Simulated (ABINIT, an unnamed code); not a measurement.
# Rhodium (Fm-3m): electron-phonon coupling, part 6 of 6

How strong is the electron-phonon coupling in Rhodium (Fm-3m)?

ABINIT 10.8.3; DFT PBE, scalar-relativistic, plane waves, PseudoDojo norm-conserving pseudopotentials.

So far, electron-phonon coupling constant: step 10 (coupling on the Fermi surface) 0.396; step 11 (integration Gaussian, broadening 0.005 Ha) 0.393; step 12 (integration Gaussian, broadening 0.01 Ha) 0.435. Also logarithmic mean frequency weighted by the coupling (K): step 10 242; step 11 241; step 12 238.

The database entry behind the starting cell differs from later determinations by our own check (an axis about 0.2 % short against later determinations), so it need not match the best structure at ambient conditions.

## Step 15: A second program

A second program on the same cell, potentials, cutoff and meshes tests the implementation of the phonon response, not its convergence. Its couplings are summed in its own way.

This step: DFT PBE, scalar-relativistic, plane waves, PseudoDojo norm-conserving pseudopotentials (unnamed code).

input.yaml reads:

```yaml
crystal:
  lattice:
    - [0.0, 1.9166720513, 1.9166720513]
    - [1.9166720513, 0.0, 1.9166720513]
    - [1.9166720513, 1.9166720513, 0.0]
  atoms:
    - { symbol: Rh, position: [0.0, 0.0, 0.0] }
kpoints:
  mp_grid: { grid: [12, 12, 12] }
hamiltonian:
  xc: pbe
  pseudopotentials: { kind: nc, accuracy: standard }
scf:
  occupations: { method: gaussian, width: 0.27211 }
output:
  eigenvalues: true
basis:
  ecutwfc: 1088.455
phonons:
  method: dfpt
  qmesh: [6, 6, 6]
  temperatures: { t_max: 1000, t_step: 50 }
  qpath:
    path:
      - [[0.0, 0.0, 0.0], [0.5, 0.0, 0.5], [0.625, 0.25, 0.625]]
      - [[0.375, 0.375, 0.75], [0.0, 0.0, 0.0], [0.5, 0.5, 0.5], [0.5, 0.25, 0.75], [0.5, 0.0, 0.5]]
    npoints: 10
  electrical_resistivity: { temperatures: [77, 300], mesh: [24, 24, 24] }
```

Run with:

```console
dft run input.yaml --threads 16 --pin off --max-ram 32768MiB --backend cpu --events-out ev --progress --plain --runs-dir out
```

Numbers of over 12 decimals in the logs are rounded to 6 here.

Output:

```text
Warning: basis.ecutwfc = 1088.455 eV is below the records' recommended 1197.300995 eV, and the density's cutoff is lower with it unless basis.ecutrho_ratio is high enough to keep the records' density cutoff: compare with a run at a higher cutoff
Engine: dft, aarch64-unknown-linux-gnu
Pseudopotentials: kind: nc
Pseudopotential: Rh, nc, valence charge 17, recommended cutoff 1197.300995 eV (normal), Rh.nc.paw (PseudoDojo's, or run here from an input of PseudoDojo's; its table is named by hamiltonian.pseudopotentials.accuracy)
Functional definition: PBE
  parameter kappa = 0.804
  parameter beta = 0.066725
  exchange = pbe_x(kappa = kappa, mu = beta*pi^2/3)
  correlation = pbe_c(beta = beta)
Crystal: 1 atoms, lattice volume = 14.082 Å³
Basis set: ecut = 1088.455 eV, 1139 PW (Γ), exchange–correlation on 60×60×60 points (8 copies of the dense FFT grid, shifted against one another)
Bands: 13, of which v1, the nominal top of the filled ones, is band 9 counted from 1 (8 counted from 0)
Symmetry: 48 space group operations
k-points: 72 of 1728
Non-local potential: Rh, projectors of the file, l = 0: 2, l = 1: 2, l = 2: 2
Initial density: superposition of atomic densities (chi_scale 0.1, normalization cell)
Initial wavefunctions: pseudopotential atomic-orbital guess
Functional: x = pbe(κ = 0.804, μ = 0.219515), c = pbe(β = 0.066725)
SCF iter   1: F=—  HF=-3192.088363 eV  |F-HF|=—  |Δ(HF+E_count)|=         —  Δρ=1.14e-1  dr2=1.61e0  ethr=3.10e-3  ⟨swp⟩=5.8  Hψ=5821  notcnv=0
preconditioner: auto → none  [metal: Δε(μ)=0.032 eV  Ē_g=13.553 eV  σ=0.272 eV  W_gap=0.07  n_scr=0 (ndim 8)  ℏωp=29.7 eV  f_vac=0.000  D(μ)=1.01/eV (n_scr^D=14)]
SCF iter   2: F=—  HF=-3191.663851 eV  |F-HF|=—  |Δ(HF+E_count)|=   4.25e-1  Δρ=4.51e-2  dr2=1.40e-1  ethr=3.10e-3  ⟨swp⟩=2.8  Hψ=2513  notcnv=0
SCF iter   3: F=—  HF=-3191.619665 eV  |F-HF|=—  |Δ(HF+E_count)|=   4.42e-2  Δρ=1.50e-2  dr2=8.85e-3  ethr=8.26e-4  ⟨swp⟩=2.1  Hψ=1735  notcnv=0
SCF iter   4: F=—  HF=-3191.618604 eV  |F-HF|=—  |Δ(HF+E_count)|=   1.06e-3  Δρ=1.64e-3  dr2=9.57e-5  ethr=5.21e-5  ⟨swp⟩=1.1  Hψ=953  notcnv=0
SCF iter   5: F=—  HF=-3191.618605 eV  |F-HF|=—  |Δ(HF+E_count)|=   1.42e-6  Δρ=1.58e-4  dr2=1.67e-6  ethr=5.63e-7  ⟨swp⟩=2.7  Hψ=1653  notcnv=0
SCF iter   6: F=—  HF=-3191.618602 eV  |F-HF|=—  |Δ(HF+E_count)|=   2.97e-6  Δρ=3.15e-5  dr2=1.60e-8  ethr=9.85e-9  ⟨swp⟩=2.6  Hψ=1459  notcnv=0
SCF iter   7: F=—  HF=-3191.618602 eV  |F-HF|=—  |Δ(HF+E_count)|=   8.27e-9  Δρ=2.16e-6  dr2=4.57e-10  ethr=9.39e-11  ⟨swp⟩=2.4  Hψ=1542  notcnv=0
SCF iter   8: F=-3191.618602 eV  HF=-3191.618602 eV  |F-HF|=5.00e-12  |Δ(HF+E_count)|=  5.23e-11  Δρ=2.35e-7  dr2=5.91e-12  ethr=1.00e-12  ⟨swp⟩=7.5  Hψ=6669  notcnv=0
SCF 1 converged in 8 iterations: F = -3191.618602 eV  dr2 = 5.91e-12
NSCF: frozen V_eff on 72 k-points
WARN: eigensolver did not converge in 9 slots of this pass, the one above among them; of largest residual over every band (k=26): 1 band(s) unlocked (lowest unlocked band 12, counted from 0; max residual 2.76e-3 eV among the unlocked bands, 2.76e-3 eV over every band); of lowest unlocked band (k=3): band 12
NSCF: frozen V_eff on 163 k-points
DFPT response loops at q = (0, 0, 0) (fractional): preconditioner auto → Kerker (q_TF=auto, 2.815 Å⁻¹) (partly filled bands, converged f_vac=0.000); β = 1.00, the filter's whole step (`scf.mixing.beta` (0.50) is not read by the response loops under this deck's `scf.mixing.preconditioner`; to damp them name `kerker` or `kerker_dos`, under which they read `scf.mixing.beta`, and type it under 1.00, their step now; both keys bind the ground state too); Broyden in place of MSR1
NSCF: frozen V_eff on 1872 k-points
DFPT response loops at q = (0, 0, 0.166667) (fractional): mixed as the last ones told, above
NSCF: frozen V_eff on 1872 k-points
DFPT response loops at q = (0, 0, 0.333333) (fractional): mixed as the last ones told, above
NSCF: frozen V_eff on 952 k-points
DFPT response loops at q = (0, 0, -0.5) (fractional): mixed as the last ones told, above
NSCF: frozen V_eff on 1020 k-points
DFPT response loops at q = (0, 0.166667, 0.166667) (fractional): mixed as the last ones told, above
NSCF: frozen V_eff on 3456 k-points
DFPT response loops at q = (0, 0.166667, 0.333333) (fractional): mixed as the last ones told, above
NSCF: frozen V_eff on 3456 k-points
DFPT response loops at q = (0, 0.166667, -0.5) (fractional): mixed as the last ones told, above
NSCF: frozen V_eff on 3456 k-points
DFPT response loops at q = (0, 0.166667, -0.333333) (fractional): mixed as the last ones told, above
NSCF: frozen V_eff on 1872 k-points
DFPT response loops at q = (0, 0.166667, -0.166667) (fractional): mixed as the last ones told, above
NSCF: frozen V_eff on 1020 k-points
DFPT response loops at q = (0, 0.333333, 0.333333) (fractional): mixed as the last ones told, above
NSCF: frozen V_eff on 3456 k-points
DFPT response loops at q = (0, 0.333333, -0.5) (fractional): mixed as the last ones told, above
NSCF: frozen V_eff on 1872 k-points
DFPT response loops at q = (0, 0.333333, -0.333333) (fractional): mixed as the last ones told, above
NSCF: frozen V_eff on 560 k-points
DFPT response loops at q = (0, -0.5, -0.5) (fractional): mixed as the last ones told, above
NSCF: frozen V_eff on 1872 k-points
DFPT response loops at q = (0.166667, 0.333333, -0.5) (fractional): mixed as the last ones told, above
NSCF: frozen V_eff on 3456 k-points
DFPT response loops at q = (0.166667, 0.333333, -0.333333) (fractional): mixed as the last ones told, above
NSCF: frozen V_eff on 1020 k-points
DFPT response loops at q = (0.166667, -0.5, -0.333333) (fractional): mixed as the last ones told, above
SCF iter   1: F=—  HF=-3192.088363 eV  |F-HF|=—  |Δ(HF+E_count)|=         —  Δρ=1.14e-1  dr2=1.61e0  ethr=3.10e-3  ⟨swp⟩=5.8  Hψ=5821  notcnv=0
SCF iter   2: F=—  HF=-3191.663851 eV  |F-HF|=—  |Δ(HF+E_count)|=   4.25e-1  Δρ=4.51e-2  dr2=1.40e-1  ethr=3.10e-3  ⟨swp⟩=2.8  Hψ=2513  notcnv=0
SCF iter   3: F=—  HF=-3191.619665 eV  |F-HF|=—  |Δ(HF+E_count)|=   4.42e-2  Δρ=1.50e-2  dr2=8.85e-3  ethr=8.26e-4  ⟨swp⟩=2.1  Hψ=1735  notcnv=0
SCF iter   4: F=—  HF=-3191.618604 eV  |F-HF|=—  |Δ(HF+E_count)|=   1.06e-3  Δρ=1.64e-3  dr2=9.57e-5  ethr=5.21e-5  ⟨swp⟩=1.1  Hψ=953  notcnv=0
SCF iter   5: F=—  HF=-3191.618605 eV  |F-HF|=—  |Δ(HF+E_count)|=   1.42e-6  Δρ=1.58e-4  dr2=1.67e-6  ethr=5.63e-7  ⟨swp⟩=2.7  Hψ=1653  notcnv=0
SCF iter   6: F=—  HF=-3191.618602 eV  |F-HF|=—  |Δ(HF+E_count)|=   2.97e-6  Δρ=3.15e-5  dr2=1.60e-8  ethr=9.85e-9  ⟨swp⟩=2.6  Hψ=1459  notcnv=0
[...]
--- Phonons (Γ-DFPT): 1 representative perturbation + reference (Σ response iterations 4) ---
  ASR residual: 4.391e-4 → 0.000e0 eV/Å²; symmetrization residual: 1.084e-19 eV/Å²
  ASR residual per site (eV/Å²): 4.39e-4
  Γ frequencies (cm⁻¹): 0.00 0.00 0.00
--- Phonons (arbitrary-q DFPT): 16 irreducible q on the 6×6×6 mesh ---
  q = [0.0000, 0.0000, 0.0000] (star 1, of the zone-centre solve; hermiticity 2.87e-26, symmetrization 7.41e-16): 0.00 0.00 0.00
  q = [0.0000, 0.0000, 0.1667] (star 8, 1 solved perturbation on 936 of 1728 k-point pairs; hermiticity 5.04e-13, symmetrization 5.13e-13, the responses' own estimated error 3.1e-7 eV/Å²): 74.59 74.59 145.20
  q = [0.0000, 0.0000, 0.3333] (star 8, 1 solved perturbation on 936 of 1728 k-point pairs; hermiticity 2.46e-14, symmetrization 2.74e-13, the responses' own estimated error 3.2e-7 eV/Å²): 113.48 113.48 217.99
  q = [0.0000, 0.0000, -0.5000] (star 4, 1 solved perturbation on 476 of 1728 k-point pairs; hermiticity 8.02e-14, symmetrization 1.84e-13, the responses' own estimated error 3.0e-7 eV/Å²): 133.56 133.56 232.88
  q = [0.0000, 0.1667, 0.1667] (star 6, 2 solved perturbations in 804 linear systems a pass and spin channel, the states on 510 of 1728 k-point pairs; hermiticity 1.73e-13, symmetrization 2.71e-13, the responses' own estimated error 3.2e-7 eV/Å²): 98.73 98.73 153.42
  q = [0.0000, 0.1667, 0.3333] (star 24, 2 solved perturbations in 2664 linear systems a pass and spin channel, the states on 1728 of 1728 k-point pairs; hermiticity 4.24e-11, symmetrization 8.47e-14, the responses' own estimated error 3.4e-7 eV/Å²): 131.78 148.55 203.96
  q = [0.0000, 0.1667, -0.5000] (star 24, 2 solved perturbations in 2664 linear systems a pass and spin channel, the states on 1728 of 1728 k-point pairs; hermiticity 4.73e-11, symmetrization 1.23e-13, the responses' own estimated error 3.3e-7 eV/Å²): 148.72 155.81 222.40
  q = [0.0000, 0.1667, -0.3333] (star 24, 2 solved perturbations in 2664 linear systems a pass and spin channel, the states on 1728 of 1728 k-point pairs; hermiticity 6.89e-11, symmetrization 5.10e-14, the responses' own estimated error 3.5e-7 eV/Å²): 131.49 159.04 217.78
  q = [0.0000, 0.1667, -0.1667] (star 12, 2 solved perturbations in 1446 linear systems a pass and spin channel, the states on 936 of 1728 k-point pairs; hermiticity 5.61e-14, symmetrization 2.11e-13, the responses' own estimated error 3.5e-7 eV/Å²): 113.92 138.50 188.28
  q = [0.0000, 0.3333, 0.3333] (star 6, 2 solved perturbations in 804 linear systems a pass and spin channel, the states on 510 of 1728 k-point pairs; hermiticity 1.72e-13, symmetrization 1.35e-13, the responses' own estimated error 3.3e-7 eV/Å²): 154.35 154.35 217.72
  q = [0.0000, 0.3333, -0.5000] (star 24, 2 solved perturbations in 2664 linear systems a pass and spin channel, the states on 1728 of 1728 k-point pairs; hermiticity 3.83e-11, symmetrization 2.77e-14, the responses' own estimated error 3.3e-7 eV/Å²): 162.37 180.30 215.08
  q = [0.0000, 0.3333, -0.3333] (star 12, 2 solved perturbations in 1446 linear systems a pass and spin channel, the states on 936 of 1728 k-point pairs; hermiticity 8.65e-15, symmetrization 1.12e-13, the responses' own estimated error 3.4e-7 eV/Å²): 143.25 183.78 186.67
  q = [0.0000, -0.5000, -0.5000] (star 3, 2 solved perturbations in 443 linear systems a pass and spin channel, the states on 280 of 1728 k-point pairs; hermiticity 2.53e-13, symmetrization 8.96e-14, the responses' own estimated error 3.2e-7 eV/Å²): 178.10 178.10 224.01
  q = [0.1667, 0.3333, -0.5000] (star 24, 3 solved perturbations on 936 of 1728 k-point pairs; hermiticity 1.22e-10, symmetrization 2.34e-13, the responses' own estimated error 3.3e-7 eV/Å²): 165.63 169.77 211.47
  q = [0.1667, 0.3333, -0.3333] (star 24, 2 solved perturbations in 2604 linear systems a pass and spin channel, the states on 1728 of 1728 k-point pairs; hermiticity 1.17e-10, symmetrization 8.67e-14, the responses' own estimated error 3.8e-7 eV/Å²): 168.70 174.06 201.76
  q = [0.1667, -0.5000, -0.3333] (star 12, 3 solved perturbations on 510 of 1728 k-point pairs; hermiticity 4.65e-13, symmetrization 3.33e-13, the responses' own estimated error 3.5e-7 eV/Å²): 173.30 189.10 203.33
  sum rule: each row above includes the acoustic sum rule's correction from the zone centre's row sums; it moved no ω² by more than (1.08 cm⁻¹)²
  mesh force constants: q→R imaginary residual 0.00e0; ASR residual 4.391e-4 → 0.000e0 eV/Å²; symmetrization residual 5.329e-15 eV/Å²
  interpolated dispersion: 62 rows × 3 modes
  density of states and harmonic sums: on the 30×30×30 q-mesh, interpolated from the force constants of a 6×6×6 supercell (no non-analytic term)
  largest difference from the sums on the solved wave vectors: F 3.15e-3 eV, S 4.34e-6 and C_V 1.19e-6 eV/K
  zero-point energy: 0.031385 eV/cell   skipped modes (ω ≤ 0): 3   left out of the sums: 3.70e-5 of the cell's modes: C_V's classical limit lies that fraction below 3 k_B per atom; for a crystal, a wire or a layer, F and S can be off by more, and a phonons.interpolated_qmesh denser along its periods is the remedy for the sampling
--- Electrical resistivity: potentials and phonons of a 6×6×6 supercell ---
  scattering by harmonic phonons alone, with no dipole-dipole term; scattering by other electrons, impurities, surfaces and spin disorder is left out, and so is spin–orbit coupling
  the resistivity is that of a variational response, whose dependence on the energy is improved iteratively
  at the Fermi level of each mesh (of a tensor a third of its trace):
           mesh   spin    states/(eV spin)  plasma energy (eV)         λ      λ_tr    ħω_log (meV)
       24×24×24                     0.6651              9.5903    0.3861    0.4189          20.696
       12×12×12                     0.6775              9.1636    0.3845    0.4423          20.715
          6×6×6                     0.7112              9.3073    0.4698    0.5801          20.945
  resistivity on the deck's mesh, µΩ·cm:
     T (K)       trace/3  mesh converged            xx            yy            zz    lowest order   relaxation time
     77.00     5.1704e-1              no     5.1704e-1     5.1704e-1     5.1704e-1       6.5822e-1         5.0569e-1
    300.00      5.0403e0              no      5.0403e0      5.0403e0      5.0403e0        5.2310e0          4.8665e0
  mean free path at 77 K (of a tensor a third of its trace): 82.1 nm by what each carries, 66.0 by the Fermi surface alone
  Hall coefficient in a weak field at 77 K (a third of the trace): 6.490e-11 m³/C (as a tensor it moves by 1.2 % between the two finest meshes); by each state's relaxation time: 5.135e-11 m³/C; by a constant relaxation time: 6.606e-11 m³/C
  mean free path at 300 K (of a tensor a third of its trace): 7.50 nm by what each carries, 6.77 by the Fermi surface alone
  Hall coefficient in a weak field at 300 K (a third of the trace): 7.188e-11 m³/C (as a tensor it moves by 4.2 % between the two finest meshes); by each state's relaxation time: 4.903e-11 m³/C; by a constant relaxation time: 6.651e-11 m³/C
  the resistivity times a path that all electrons share, by the Fermi surface of the deck's mesh alone (a third of the trace): 3.414e-16 Ω·m²
  not converged in the mesh (λ_tr; the resistivity at 77 K by 12.27 %; the resistivity at 300 K by 13.11 %): between neighbouring meshes, the two finest first, λ moves by 0.42 % and 22.19 %, λ_tr by 5.59 % and 31.15 % and the resistivity by up to 13.11 % and 26.89 %; an estimate, no bound, puts it up to 8.0e-8 % above the Boltzmann equation's exact value after up to 4 iterations (at most 30 are made, fewer where the estimate is under 1.0e-6 % of each spin channel's own resistivity)
  vibrations of 216 cells: unjudged by the run; compare a larger repeat
  the changes of the potential over all sites missed a rigid shift's by 0.00 % (the site terms' by 0.00 %)
  at the force constants' own smearing the fine mesh and the k-points of their solves give squared frequencies that differ by 5.0 % of the larger at the most, at (0, 0.3333, -0.3333)
[key lines of the parts left out:]
SCF converged after 8 iterations
Free energy (F): -3191.618602 eV
Fermi energy:    21.955420 eV
```

The job ended after 2.6 min (16 threads of Arm Neoverse V2, shared host; peak memory 6.9 GiB; 36 min of CPU time).

Numbers from this step:

```
sum-rule residual before enforcement                               : 4.39e-4 eV/Å²
mean frequency                                                     : 168.8 cm⁻¹
Debye temperature (second moment)                                  : 320 K
logarithmic mean frequency                                         : 164.4 cm⁻¹
electron-phonon coupling constant                                  : 0.3861
logarithmic mean frequency weighted by the coupling                : 240.2 K
lowest mode on the q mesh (acoustic ones at the zone centre apart) : 74.59 cm⁻¹
zero-point energy per atom                                         : 31.39 meV
heat capacity at 300 K                                             : 23.57 J/(mol atoms K)
vibrational entropy at 300 K                                       : 31.58 J/(mol atoms K)
```

The alpha^2 F by phonon energy; read off at these points:

| phonon energy (meV) | alpha^2 F |
| --- | --- |
| 2.0 | 0 |
| 3.0 | 1.0e-4 |
| 4.0 | 3.0e-4 |
| 5.0 | 4.8e-4 |
| 6.0 | 7.0e-4 |
| 7.0 | 0.0011 |
| 8.0 | 0.00164 |
| 9.0 | 0.00255 |
| 10.0 | 0.00454 |
| 11.0 | 0.0084 |
| 12.0 | 0.0162 |
| 13.0 | 0.0279 |
| 14.0 | 0.0426 |
| 15.0 | 0.0631 |
| 16.0 | 0.0990 |
| 17.0 | 0.177 |
| 18.0 | 0.238 |
| 19.0 | 0.318 |
| 20.0 | 0.456 |
| 21.0 | 0.597 |
| 21.5 | 0.776 |
| 22.0 | 0.387 |
| 23.0 | 0.281 |
| 24.0 | 0.133 |
| 25.0 | 0.258 |
| 26.0 | 0.322 |
| 26.7 | 0.520 |
| 27.0 | 0.436 |
| 28.0 | 0.0961 |

## Step 16: The two compared: ABINIT PseudoDojo and the unnamed code, PseudoDojo

Worked out from the results:

| Property | Result |
| --- | --- |
| root-mean-square difference | 0.13 cm⁻¹ |
| largest difference | 0.24 cm⁻¹ |
| root-mean-square difference on the path | 0 cm⁻¹ |
| largest difference on the path | 0.1 cm⁻¹ |

The 12 of 45 modes that differ most. Frequencies side by side:

| q (reciprocal lattice) | mode | ABINIT PseudoDojo (cm⁻¹) | unnamed code, PseudoDojo (cm⁻¹) |
| --- | --- | --- | --- |
| 0.1667 0 0 | 1 | 74.83 | 74.59 |
| 0.1667 0 0 | 2 | 74.83 | 74.59 |
| 0.3333 0 0 | 1 | 113.7 | 113.5 |
| 0.3333 0 0 | 2 | 113.7 | 113.5 |
| 0.5 0 0 | 1 | 133.7 | 133.6 |
| 0.5 0 0 | 2 | 133.7 | 133.6 |
| 0.1667 0.1667 0 | 1 | 98.91 | 98.73 |
| 0.1667 0.1667 0 | 2 | 98.91 | 98.73 |
| 0.3333 0.1667 0 | 1 | 131.9 | 131.8 |
| 0.5 0.1667 0 | 1 | 148.9 | 148.7 |
| -0.3333 0.1667 0 | 2 | 159.2 | 159 |
| -0.1667 0.1667 0 | 2 | 138.7 | 138.5 |

The two runs side by side. Further quantities:

| quantity | ABINIT PseudoDojo | unnamed code, PseudoDojo |
| --- | --- | --- |
| λ | 0.3963 | 0.386 |
| ω_log (K) | 241.6 | 240.2 |

The interpolated bands of the two lie on top of each other.

At the solved wavevectors the largest difference (acoustic modes at Γ apart) is 0.1 % of the highest mode; λ differs by 2.7 %.

## Step 17: Results

| Quantity | Value |
| --- | --- |
| space group after relaxation | Fm-3m |
| volume per atom | 14.1 Å³ |
| q mesh | 6×6×6 |
| lowest mode on the q mesh (acoustic ones at the zone centre apart) | 74.8 cm⁻¹ |
| zero-point energy per atom | 31.4 meV |
| heat capacity at 300 K | 23.6 J/(mol atoms K) |
| vibrational entropy at 300 K | 31.6 J/(mol atoms K) |
| electron-phonon coupling constant | 0.396 |
| logarithmic mean frequency weighted by the coupling | 241.6 K |
| density of states at the Fermi level | 1.35 states/eV/cell |
| imaginary modes on the q mesh | none |
| largest difference from the unnamed code, PseudoDojo | 0.24 cm⁻¹ |

The electron-phonon coupling of Rhodium (Fm-3m) is weak, λ = 0.40 with ω_log = 242 K, which gives an estimated Tc of 0.41 K at μ* = 0.13; the meshes were not tested. Rhodium (Fm-3m) is dynamically stable on the 6×6×6 mesh; its spectrum reaches 233 cm⁻¹. The base run prints -1.2 GPa, mostly the error of a finite basis; the relaxation, with a smoothed and higher cutoff, had brought the cell to rest. λ is 0.40 by tetrahedra on the dense mesh and 0.39 by the unnamed code's sums without a broadening; neither is converged in the meshes. ABINIT PseudoDojo and the unnamed code, PseudoDojo agree to 0.24 cm⁻¹ (0.1 % of the highest mode compared) on all solved modes but the acoustic ones at Γ. These are harmonic frequencies at zero temperature: anharmonic shifts and linewidths and thermal expansion are left out. In a metal the frequencies hang on the k mesh and the smearing, most of all near Kohn anomalies. The unnamed code warns that the cutoff lies 9 % under the one recommended for these files; agreement at one cutoff is not convergence.

[Host names and launcher messages were left out of these logs when they were recorded.]

[Logs are printed without paths, hosts, clocks, repeated set-up lines and the standing remarks that a program may print on its own settings, such as how far it seeks lower states.]

[Hosts, paths, dates, database ids (printed as entryN), source tags and the programs' standing remarks are cut or masked in the printed files.]
